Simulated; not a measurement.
# TaN (Fm-3m): free strain along [010] against strain, fitted and tested on a withheld row

System: TaN (Fm-3m), 1 N and 1 Ta in the cell. From the study “TaN (Fm-3m) under uniaxial strain along [001]”.

Method: DFT PBEsol, scalar-relativistic, plane waves, PAW; PAW set soft_1. Settings shared by all rows: cutoff 420 eV, 16×16×16 k-mesh. Spin-orbit coupling is left out, which can matter for the heavy elements here. The PAW files were made for PBE; the program adapts parts of them to the functional of the run, but their partial waves stay those of PBE, an approximation that was not tested in this session. Only the zone centre was solved, so an instability at another wavevector cannot show here.

Stress is positive in compression; energies are extrapolated to zero smearing, and E0 is that at rest; the edges not held and the atoms are relaxed in each cell; all runs use 16×16×16 k points and Methfessel-Paxton smearing of 0.2 eV.

Computed values, one withheld:

```csv
strain (%),free strain along [010] (%)
-4,0.672
-3,0.515
-2,?
-1,0.189
0,0.000
1,-0.175
2,-0.338
3,-0.512
4,-0.703
```

Q: What free strain along [010] should the row at strain = -2 % hold? Fit a suitable law to the other rows.

**Law.** A free edge answers a strain in proportion at first, so a cubic holds the ratio and its change. In symbols, y = c0 + c1 x + c2 x² + c3 x³, both in %, with free strain along [010] in %.

**Fit.** Least squares on 8 rows gives c0 = 0.0081126, c1 = -0.17342, c2 = -0.0012686 and c3 = 1.2178e-4.

| strain (%) | computed | fit | computed − fit |
| --- | --- | --- | --- |
| -4 | 0.672 | 0.6737 | -0.0017 |
| -3 | 0.515 | 0.5137 | 0.0013 |
| -1 | 0.189 | 0.1801 | 0.0089 |
| 0 | 0.000 | 0.0081 | -0.0081 |
| 1 | -0.175 | -0.1665 | -0.0085 |
| 2 | -0.338 | -0.3428 | 0.0048 |
| 3 | -0.512 | -0.5203 | 0.0083 |
| 4 | -0.703 | -0.6981 | -0.0049 |

At zero strain the ratio is −c1 = 0.173, the Poisson ratio for this pair of directions.

**Prediction.** At strain = -2 % the law predicts 0.3489 %. The computed value is 0.365 %, 0.0161 above the prediction (4.6 % of it). The row lies between fitted rows, so this is an interpolation. The miss is 2.5 times the rms residual of the fit, 0.0065.

Measured cost of this study's runs, whether or not they are used above (PBEsol, TaN, 2 atoms, k-mesh 16×16×16, cutoff 420 eV), all on 4 threads of Arm Neoverse V2, shared host:

| run | runs | wall time |
| --- | --- | --- |
| cell relaxation | 10 | 1.8 to 8.4 s each |
| DFPT phonons | 9 | 7.6 to 19 s each |

[Logs are printed without paths, hosts, clocks, repeated set-up lines and the standing remarks that a program may print on its own settings, such as how far it seeks lower states.]

[Hosts, paths, dates, database ids (printed as entryN), source tags and the programs' standing remarks are cut or masked in the printed files.]
